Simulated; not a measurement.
# ZnO (P6_3mc): Li_Zn-H, q = 0

Wanted: the geometry of Li_Zn-H at charge 0 in ZnO (P6_3mc), and the states that it brings. We take a cell of 96 host atoms with 1 Li put on a site of the host and 1 H added.

Calculated with an electronic-structure code; plane-wave PAW DFT, PBE; relaxation and single points of a defect supercell.

### 1. The structure

The cell holds 97 atoms: 47 Zn, 48 O, 1 Li and 1 H. Its edges and angles: a = 11.360 Å, b = 11.360 Å, c = 10.586 Å, α = 90.0°, β = 90.0°, γ = 120.0°. It derives from ZnO (space group P6_3mc). Nearest the centre at fractional (0.500, 0.333, 0.499): Li52 at 0.00 Å, H97 at 0.98 Å, O12 at 2.00 Å, O83 at 2.00 Å, O58 at 2.00 Å, O67 at 2.01 Å, Zn3 at 3.25 Å, Zn15 at 3.25 Å.

Known beforehand: the electronic dielectric constant, (5.21, 5.21, 5.27), and the static one, (10.55, 10.55, 11.59), from a response run on this crystal (DFPT, PBE) at that run's own cell.

The cell's shortest repeat is 10.6 Å.

### 2. Geometry, PBE

Random displacements of about 0.05 Å break the site symmetry at the start, so that the relaxation can reach a distorted minimum if there is one. Forces are taken at the zone centre alone.

Input file q0.relax_smeared/input.yaml:

```yaml
crystal:
  lattice:
    - [9.83804582, 5.67999829, 0.0]
    - [-9.83804572, 5.67999846, 0.0]
    - [0.0, 0.0, 10.58613899]
  atoms:
    - { symbol: Zn, position: [0.0, 0.16666667, 0.24922452] }
    - { symbol: Zn, position: [0.16666667, 0.0, 0.24922452] }
    - { symbol: Zn, position: [0.33333333, 0.33333333, 0.24922452] }
[... 1 atom line left out ...]
    - { symbol: Zn, position: [0.16666667, 0.16666667, 0.49922452] }
    - { symbol: Zn, position: [0.33333333, 0.0, 0.49922452] }
[... 1 atom line left out ...]
    - { symbol: O, position: [0.16666667, 0.16666667, 0.18877548] }
    - { symbol: O, position: [0.33333333, 0.0, 0.18877548] }
[... 1 atom line left out ...]
    - { symbol: O, position: [0.16666667, 0.0, 0.43877548] }
    - { symbol: O, position: [0.33333333, 0.33333333, 0.43877548] }
[... 1 atom line left out ...]
    - { symbol: Zn, position: [0.16666667, 0.0, 0.74922452] }
    - { symbol: Zn, position: [0.33333333, 0.33333333, 0.74922452] }
[... 4 atom lines left out ...]
    - { symbol: O, position: [0.16666667, 0.16666667, 0.68877548] }
    - { symbol: O, position: [0.33333333, 0.0, 0.68877548] }
[... 2 atom lines left out ...]
    - { symbol: O, position: [0.33333333, 0.33333333, 0.93877548] }
[... 5 atom lines left out ...]
    - { symbol: Zn, position: [0.33333333, 0.5, 0.49922452] }
[... 2 atom lines left out ...]
    - { symbol: O, position: [0.33333333, 0.5, 0.18877548] }
    - { symbol: O, position: [0.0, 0.66666667, 0.43877548] }
[... 10 atom lines left out ...]
    - { symbol: O, position: [0.33333333, 0.5, 0.68877548] }
[... 3 atom lines left out ...]
    - { symbol: Zn, position: [0.5, 0.16666667, 0.24922452] }
[... 1 atom line left out ...]
    - { symbol: Zn, position: [0.83333333, 0.33333333, 0.24922452] }
    - { symbol: Li, position: [0.5, 0.33333333, 0.49922452] }
    - { symbol: Zn, position: [0.66666667, 0.16666667, 0.49922452] }
[... 1 atom line left out ...]
    - { symbol: O, position: [0.5, 0.33333333, 0.18877548] }
    - { symbol: O, position: [0.66666667, 0.16666667, 0.18877548] }
[... 1 atom line left out ...]
    - { symbol: O, position: [0.5, 0.16666667, 0.43877548] }
[... 1 atom line left out ...]
    - { symbol: O, position: [0.83333333, 0.33333333, 0.43877548] }
    - { symbol: Zn, position: [0.5, 0.16666667, 0.74922452] }
[... 1 atom line left out ...]
    - { symbol: Zn, position: [0.83333333, 0.33333333, 0.74922452] }
[... 3 atom lines left out ...]
    - { symbol: O, position: [0.5, 0.33333333, 0.68877548] }
    - { symbol: O, position: [0.66666667, 0.16666667, 0.68877548] }
[... 1 atom line left out ...]
    - { symbol: O, position: [0.5, 0.16666667, 0.93877548] }
[... 2 atom lines left out ...]
    - { symbol: Zn, position: [0.5, 0.66666667, 0.24922452] }
    - { symbol: Zn, position: [0.66666667, 0.5, 0.24922452] }
[... 2 atom lines left out ...]
    - { symbol: Zn, position: [0.66666667, 0.66666667, 0.49922452] }
    - { symbol: Zn, position: [0.83333333, 0.5, 0.49922452] }
[... 1 atom line left out ...]
    - { symbol: O, position: [0.66666667, 0.66666667, 0.18877548] }
    - { symbol: O, position: [0.83333333, 0.5, 0.18877548] }
    - { symbol: O, position: [0.5, 0.66666667, 0.43877548] }
    - { symbol: O, position: [0.66666667, 0.5, 0.43877548] }
    - { symbol: O, position: [0.83333333, 0.83333333, 0.43877548] }
    - { symbol: Zn, position: [0.5, 0.66666667, 0.74922452] }
    - { symbol: Zn, position: [0.66666667, 0.5, 0.74922452] }
[... 5 atom lines left out ...]
    - { symbol: O, position: [0.66666667, 0.66666667, 0.68877548] }
    - { symbol: O, position: [0.83333333, 0.5, 0.68877548] }
[... 1 atom line left out ...]
    - { symbol: O, position: [0.66666667, 0.5, 0.93877548] }
[... 1 atom line left out ...]
    - { symbol: H, position: [0.417988, 0.333333, 0.46948] }
  host:
    repeats: [2, 2, 2]
    atoms:
      - { symbol: Zn, position: [0.0, 0.33333333, 0.49844904] }
      - { symbol: Zn, position: [0.33333333, 0.0, 0.49844904] }
      # ... 10 more atoms of the perfect host
basis:
  ecutwfc: 420
  xc_grid: 2
hamiltonian:
  xc: pbe
kpoints:
  mp_grid: { grid: [1, 1, 1] }
scf:
  occupations: { method: fermi_dirac, width: 0.01 }
  max_iter: 80
output:
  forces: true
  charged_corrections:
    epsilon: [5.21, 5.21, 5.27]
    static_epsilon: [10.55, 10.55, 11.59]
    defect_position: [0.5, 0.333333, 0.499225]
relax:
  f_tol: 0.01
  max_steps: 80
  random_displacement: { amplitude: 0.05, seed: 8980 }
checkpoint:
  write: "../q0.relax_smeared.run"
  compress: false
  write_wavefunctions: true
  write_every: 100000
```

The run is started by

```
dft run input.yaml --threads 4 --pin off --max-ram 14131MiB --backend cpu --events-out ev --progress --plain --runs-dir out
```

Numbers of over 12 decimals in the logs are rounded to 6 here.

The log of the run:

```text
[... repeated set-up lines and file paths are left out, and long positions are rounded to six places ...]
Engine: dft, aarch64-unknown-linux-gnu
Pseudopotentials: kind: paw
Pseudopotential: Zn, paw, valence charge 12, recommended cutoff 420 eV (normal), Zn.paw
Pseudopotential: O, paw, valence charge 6, recommended cutoff 420 eV (normal), O.paw
Pseudopotential: Li, paw, valence charge 3, recommended cutoff 420 eV (normal), Li.paw
Pseudopotential: H, paw, valence charge 1, recommended cutoff 420 eV (normal), H.paw
Functional definition: PBE
  parameter kappa = 0.804
  parameter beta = 0.066725
  exchange = pbe_x(kappa = kappa, mu = beta*pi^2/3)
  correlation = pbe_c(beta = beta)
Crystal: 97 atoms, lattice volume = 1183.109 Å³
Basis set: ecut = 420 eV, 23045 PW (Γ), exchange–correlation on 160×160×144 points (8 copies of the dense FFT grid, shifted against one another)
Bands: 525, of which v1, the nominal top of the filled ones, is band 428 counted from 1 (427 counted from 0)
Symmetry: 1 space group operations
k-points: 1
Non-local potential: Zn, projectors of the file, l = 0: 2, l = 1: 2, l = 2: 3, l = 3: 1
Non-local potential: O, projectors of the file, l = 0: 2, l = 1: 2, l = 2: 1
Non-local potential: Li, projectors of the file, l = 0: 3, l = 1: 2, l = 2: 1
Non-local potential: H, projectors of the file, l = 0: 2, l = 1: 1
PAW form: soft (Blöchl's): semilocal exchange-correlation on the pseudo side does not see the compensation charge
PAW one-centre angular grid: Zn, 590 points (default); XC on 64 Gauss nodes
PAW one-centre angular grid: O, 110 points (default); XC on 64 Gauss nodes
PAW one-centre angular grid: Li, 110 points (default); XC on 64 Gauss nodes
PAW one-centre angular grid: H, 110 points (default); XC on 64 Gauss nodes
Initial density: superposition of atomic densities (neutral atoms: chi_scale 0, normalization atom), corrected by the library's trained network
Initial wavefunctions: pseudopotential atomic-orbital guess
Functional: x = pbe(κ = 0.804, μ = 0.219515), c = pbe(β = 0.066725)
SCF iter   1: F=—  HF=-183465.395165 eV  |F-HF|=—  |Δ(HF+E_count)|=         —  Δρ=4.82e-3  dr2=4.07e-1  ethr=1.77e-3  ⟨swp⟩=5.0  Hψ=2031  notcnv=0  defer=35
preconditioner: auto → Resta (q_TF=auto, 2.585 Å⁻¹)  ε∞=7.4  [insulator: Δε(μ)=0.690 eV  Ē_g=12.456 eV  σ=0.010 eV  W_gap=1.00  n_scr=332 (ndim 8)  ℏωp=31.5 eV  f_vac=0.042  D(μ)=0.00/eV (n_scr^D=0)  ε∞_Penn≈7.4]
SCF iter   2: F=—  HF=-183465.321859 eV  |F-HF|=—  |Δ(HF+E_count)|=   7.33e-2  Δρ=2.19e-3  dr2=9.68e-2  ethr=4.75e-5  ⟨swp⟩=2.0  Hψ=1041  notcnv=0  defer=88
SCF iter   3: F=—  HF=-183465.301448 eV  |F-HF|=—  |Δ(HF+E_count)|=   2.04e-2  Δρ=9.69e-4  dr2=3.53e-2  ethr=1.13e-5  ⟨swp⟩=2.0  Hψ=874  notcnv=0  defer=88
SCF iter   4: F=—  HF=-183465.290388 eV  |F-HF|=—  |Δ(HF+E_count)|=   1.11e-2  Δρ=4.19e-4  dr2=2.76e-3  ethr=4.12e-6  ⟨swp⟩=3.0  Hψ=875  notcnv=0  defer=88
SCF iter   5: F=—  HF=-183465.290135 eV  |F-HF|=—  |Δ(HF+E_count)|=   2.53e-4  Δρ=3.06e-4  dr2=9.35e-4  ethr=3.22e-7  ⟨swp⟩=2.0  Hψ=1032  notcnv=0  defer=88
SCF iter   6: F=—  HF=-183465.291533 eV  |F-HF|=—  |Δ(HF+E_count)|=   1.40e-3  Δρ=8.00e-5  dr2=7.03e-5  ethr=1.09e-7  ⟨swp⟩=2.0  Hψ=865  notcnv=0  defer=88
SCF iter   7: F=—  HF=-183465.291550 eV  |F-HF|=—  |Δ(HF+E_count)|=   1.71e-5  Δρ=4.44e-5  dr2=2.06e-5  ethr=8.21e-9  ⟨swp⟩=2.0  Hψ=865  notcnv=0  defer=88
SCF iter   8: F=-183465.291558 eV  HF=-183465.291557 eV  |F-HF|=6.68e-7  |Δ(HF+E_count)|=   7.06e-6  Δρ=1.40e-5  dr2=2.31e-6  ethr=2.92e-10  ⟨swp⟩=3.0  Hψ=2250  notcnv=0
SCF 1 converged in 8 iterations: F = -183465.291558 eV  dr2 = 2.31e-6
  greatest PAW one-centre occupation: 0.999 electrons in one spin orbital (limit 2), on the Li atom at site 51 (counted from 0), in its partial waves of l = 0
relax step   1: F+E_penalty+E_count = -183465.29155782 eV  Δ(F+E_penalty+E_count) = +0.000e0 eV  max|allowed force component| = 1.140e1 eV/Å  Δτ_max = 0.0000 Å  (8 SCF iters, dr2 threshold 2.50e-6 eV, accepted)
[... the SCF cycles and remarks between the steps are left out from here to the last step ...]
relax step   2: F+E_penalty+E_count = -183467.83726783 eV  Δ(F+E_penalty+E_count) = -2.546e0 eV  max|allowed force component| = 6.362e0 eV/Å  Δτ_max = 0.1179 Å  (7 SCF iters, dr2 threshold 1.00e-4 eV, accepted)
relax step   3: F+E_penalty+E_count = -183469.72217135 eV  Δ(F+E_penalty+E_count) = -1.885e0 eV  max|allowed force component| = 2.461e0 eV/Å  Δτ_max = 0.1915 Å  (7 SCF iters, dr2 threshold 1.00e-4 eV, accepted)
relax step   4: F+E_penalty+E_count = -183470.17039842 eV  Δ(F+E_penalty+E_count) = -4.482e-1 eV  max|allowed force component| = 2.452e0 eV/Å  Δτ_max = 0.2000 Å  (7 SCF iters, dr2 threshold 1.00e-4 eV, accepted)
relax step   5: F+E_penalty+E_count = -183470.42388079 eV  Δ(F+E_penalty+E_count) = -2.535e-1 eV  max|allowed force component| = 4.382e-1 eV/Å  Δτ_max = 0.2000 Å  (7 SCF iters, dr2 threshold 1.00e-4 eV, accepted)
relax step   6: F+E_penalty+E_count = -183470.46671965 eV  Δ(F+E_penalty+E_count) = -4.284e-2 eV  max|allowed force component| = 1.512e-1 eV/Å  Δτ_max = 0.1674 Å  (7 SCF iters, dr2 threshold 1.20e-5 eV, accepted)
relax step   7: F+E_penalty+E_count = -183470.48260905 eV  Δ(F+E_penalty+E_count) = -1.589e-2 eV  max|allowed force component| = 6.631e-2 eV/Å  Δτ_max = 0.0580 Å  (7 SCF iters, dr2 threshold 1.43e-6 eV, accepted)
relax step   8: F+E_penalty+E_count = -183470.48449455 eV  Δ(F+E_penalty+E_count) = -1.886e-3 eV  max|allowed force component| = 1.304e-2 eV/Å  Δτ_max = 0.0117 Å  (6 SCF iters, dr2 threshold 5.24e-7 eV, accepted)
relax step   9: F+E_penalty+E_count = -183470.48476133 eV  Δ(F+E_penalty+E_count) = -2.668e-4 eV  max|allowed force component| = 8.547e-3 eV/Å  Δτ_max = 0.0180 Å  (7 SCF iters, accepted)
SCF iter   1: F=—  HF=-183470.483134 eV  |F-HF|=—  |Δ(HF+E_count)|=         —  Δρ=2.87e-4  dr2=3.54e-4  ethr=4.71e-7  ⟨swp⟩=5.0  Hψ=1338  notcnv=0  defer=88
SCF iter   2: F=—  HF=-183470.483094 eV  |F-HF|=—  |Δ(HF+E_count)|=   4.00e-5  Δρ=1.48e-4  dr2=8.82e-5  ethr=4.14e-8  ⟨swp⟩=2.0  Hψ=1023  notcnv=0  defer=88
SCF iter   3: F=—  HF=-183470.484841 eV  |F-HF|=—  |Δ(HF+E_count)|=   1.75e-3  Δρ=5.23e-5  dr2=2.68e-5  ethr=1.03e-8  ⟨swp⟩=3.0  Hψ=865  notcnv=0  defer=88
SCF iter   4: F=—  HF=-183470.484839 eV  |F-HF|=—  |Δ(HF+E_count)|=   2.02e-6  Δρ=1.24e-5  dr2=2.54e-6  ethr=3.13e-9  ⟨swp⟩=2.0  Hψ=864  notcnv=0  defer=88
SCF iter   5: F=—  HF=-183470.484840 eV  |F-HF|=—  |Δ(HF+E_count)|=   6.67e-7  Δρ=7.37e-6  dr2=5.95e-7  ethr=2.97e-10  ⟨swp⟩=3.0  Hψ=866  notcnv=0  defer=88
SCF iter   6: F=—  HF=-183470.484840 eV  |F-HF|=—  |Δ(HF+E_count)|=   1.06e-7  Δρ=2.76e-6  dr2=1.38e-7  ethr=6.95e-11  ⟨swp⟩=2.0  Hψ=864  notcnv=0  defer=88
SCF iter   7: F=-183470.484840 eV  HF=-183470.484840 eV  |F-HF|=1.60e-8  |Δ(HF+E_count)|=   2.69e-8  Δρ=1.57e-6  dr2=3.23e-8  ethr=1.17e-11  ⟨swp⟩=4.0  Hψ=1764  notcnv=0
SCF 10 converged in 7 iterations: F = -183470.484840 eV  dr2 = 3.23e-8
relax step  10: F+E_penalty+E_count = -183470.48483998 eV  Δ(F+E_penalty+E_count) = -7.866e-5 eV  max|allowed force component| = 6.330e-3 eV/Å  Δτ_max = 0.0124 Å  (7 SCF iters, accepted)
NSCF: frozen V_eff on 1 k-points
the band table was solved once a step of the walk had ended and its energy, with any forces and stress, was formed, with the checks that follow a solve (1778 applications of the Hamiltonian). They found nothing against the state; [...]
SCF converged after 7 iterations
Free energy (F): -183470.484840 eV
Harris-Foulkes:  -183470.484840 eV  (|F-HF|=1.60e-8)
Internal energy: -183470.484840 eV  (E = F + TS)
E sigma→0 (E₀):  -183470.484840 eV
Fermi energy:    7.022884 eV
--- Per-component energies (eV) ---
  E_band       = 1041.615228
  E_kinetic    = 14553.766516
  E_local      = -96745.067932  (includes V_loc(G=0)·N_el)
  E_nonlocal   = 31397.818082
  E_hartree    = 39739.325880
  E_xc         = -9947.817219
  E_vxc        = -6911.220435  (∫ρ·V_xc dr)
  E_paw        = -93729.085331  (= ΣΔE_a)
  E_vpaw       = -20732.442462  (= ΣTr[D̂ρ^β])
  E_aug_tail   = 0.099230  (compensation charges beyond the density's cutoff)
  E_ewald      = -68739.524065
  E_smearing   = -0.000000  (= −TS)
  E_closure    = 0.000000  (closes the sum)
  Σ components = -183470.484840   (vs F -183470.484840, Δ=0.00e0)
--- Forces (eV/Å), atoms counted from 1 ---
  atom   1  Zn    -0.00068930    -0.00117453    -0.00051618
  atom   2  Zn     0.00082948     0.00039637     0.00037370
  atom   3  Zn    -0.00190962    -0.00132789    -0.00261544
  [... 8 atoms left out ...]
  atom  12  O      0.00263118     0.00346448     0.00633130
  [... 2 atoms left out ...]
  atom  15  Zn    -0.00076768    -0.00069525     0.00196015
  [... 36 atoms left out ...]
  atom  52  Li    -0.00074856    -0.00120536    -0.00294739
  [... 5 atoms left out ...]
  atom  58  O     -0.00145928     0.00067024    -0.00009196
  [... 8 atoms left out ...]
  atom  67  O      0.00243765     0.00129678     0.00267559
  [... 6 atoms left out ...]
  atom  74  Zn    -0.00017269     0.00071246     0.00162016
  [... 8 atoms left out ...]
  atom  83  O      0.00034878    -0.00120024    -0.00049411
  [... 2 atoms left out ...]
  atom  86  Zn     0.00029846    -0.00352084    -0.00181462
  [... 10 atoms left out ...]
  atom  97  H     -0.00190154    -0.00129003    -0.00314509
  max |Σ_I F_I| component: 1.00e-4 eV/Å
--- Band table (eV) ---
  k-point 0: bands = ["-36.5103", "-12.9472", "-11.1580", "-10.8602", [... 517 left out ...] "15.9833", "15.9841", "16.0428", "16.1892"]
--- Relaxed structure (10 steps of the walk, 10 accepted, 0 SCFs on fresh bases) ---
  F+E_penalty+E_count = -183470.48483998 eV   max|allowed force component| = 6.330e-3 eV/Å
  atoms:
    - { symbol: Zn, position: [-0.002228, 0.165775, 0.248223] }
    - { symbol: Zn, position: [0.166490, -0.000342, 0.248719] }
    - { symbol: Zn, position: [0.330840, 0.333299, 0.233765] }
    [... 8 atoms left out ...]
    - { symbol: O, position: [0.316314, 0.333280, 0.430616] }
    [... 2 atoms left out ...]
    - { symbol: Zn, position: [0.337996, 0.333301, 0.747228] }
    [... 36 atoms left out ...]
    - { symbol: Li, position: [0.563964, 0.333309, 0.526350] }
    [... 5 atoms left out ...]
    - { symbol: O, position: [0.502913, 0.168022, 0.440817] }
    [... 8 atoms left out ...]
    - { symbol: O, position: [0.502312, 0.333297, 0.690723] }
    [... 6 atoms left out ...]
    - { symbol: Zn, position: [0.665144, 0.498191, 0.254503] }
    [... 8 atoms left out ...]
    - { symbol: O, position: [0.668187, 0.498575, 0.440814] }
    [... 2 atoms left out ...]
    - { symbol: Zn, position: [0.665673, 0.499703, 0.750195] }
    [... 10 atoms left out ...]
    - { symbol: H, position: [0.398183, 0.333300, 0.456860] }
```

Elapsed: 3.3 min, on 4 threads of Arm Neoverse V1, shared host; peak memory 2.2 GiB; 13 min of CPU time.

The steps of the relaxation:

| step | energy less that of the first step (eV) | largest force component (eV/Å) |
| --- | --- | --- |
| 1 | 0.0000 | 11.3985 |
| 2 | -2.5457 | 6.3620 |
| 3 | -4.4306 | 2.4609 |
| 4 | -4.8788 | 2.4518 |
| 5 | -5.1323 | 0.4382 |
| 6 | -5.1752 | 0.1512 |
| 7 | -5.1911 | 0.0663 |
| 8 | -5.1929 | 0.0130 |
| 9 | -5.1932 | 0.0085 |
| 10 | -5.1933 | 0.0063 |

The atoms that moved most (Å, from the sites as typed, ahead of the random displacement):

| atom | dx | dy | dz | length |
| --- | --- | --- | --- | --- |
| Li52 | 0.629 | 0.363 | 0.287 | 0.781 |
| H97 | -0.195 | -0.113 | -0.134 | 0.262 |
| O12 | -0.167 | -0.097 | -0.087 | 0.212 |
| Zn3 | -0.025 | -0.014 | -0.164 | 0.167 |
| Zn30 | -0.114 | 0.050 | 0.035 | 0.130 |
| Zn5 | -0.014 | -0.124 | 0.035 | 0.130 |
| Zn49 | -0.015 | 0.011 | 0.055 | 0.059 |
| Zn74 | 0.002 | -0.019 | 0.055 | 0.058 |

The largest force component ends at 0.0063 eV/Å, within the tolerance of 0.01 eV/Å. The energy fell by 5.19 eV, counted from the randomly displaced start.

The atoms nearest to the centre after the run:

| atom | distance (Å) |
| --- | --- |
| Li52 | 0.781 |
| H97 | 1.240 |
| O83 | 1.992 |
| O58 | 1.993 |
| O67 | 2.027 |
| O12 | 2.209 |
| Zn74 | 3.198 |
| Zn49 | 3.198 |
| Zn15 | 3.206 |
| Zn77 | 3.230 |
| Zn6 | 3.230 |

Neighbours of the added atoms: H97: O12 0.97, Li52 2.02, Zn3 2.48 Å.

(Continued in part 2 of 2.)

[Logs are printed without paths, hosts, clocks, repeated set-up lines and the standing remarks that a program may print on its own settings, such as how far it seeks lower states.]

[Hosts, paths, dates, database ids (printed as entryN), source tags and the programs' standing remarks are cut or masked in the printed files.]

[A defect's name tells the site on which it was built; relaxed atoms can leave that site.]

[For some hosts the program warned that the k-mesh of the response run may be too coarse for force constants and the static dielectric constant; such warnings are not shown here.]
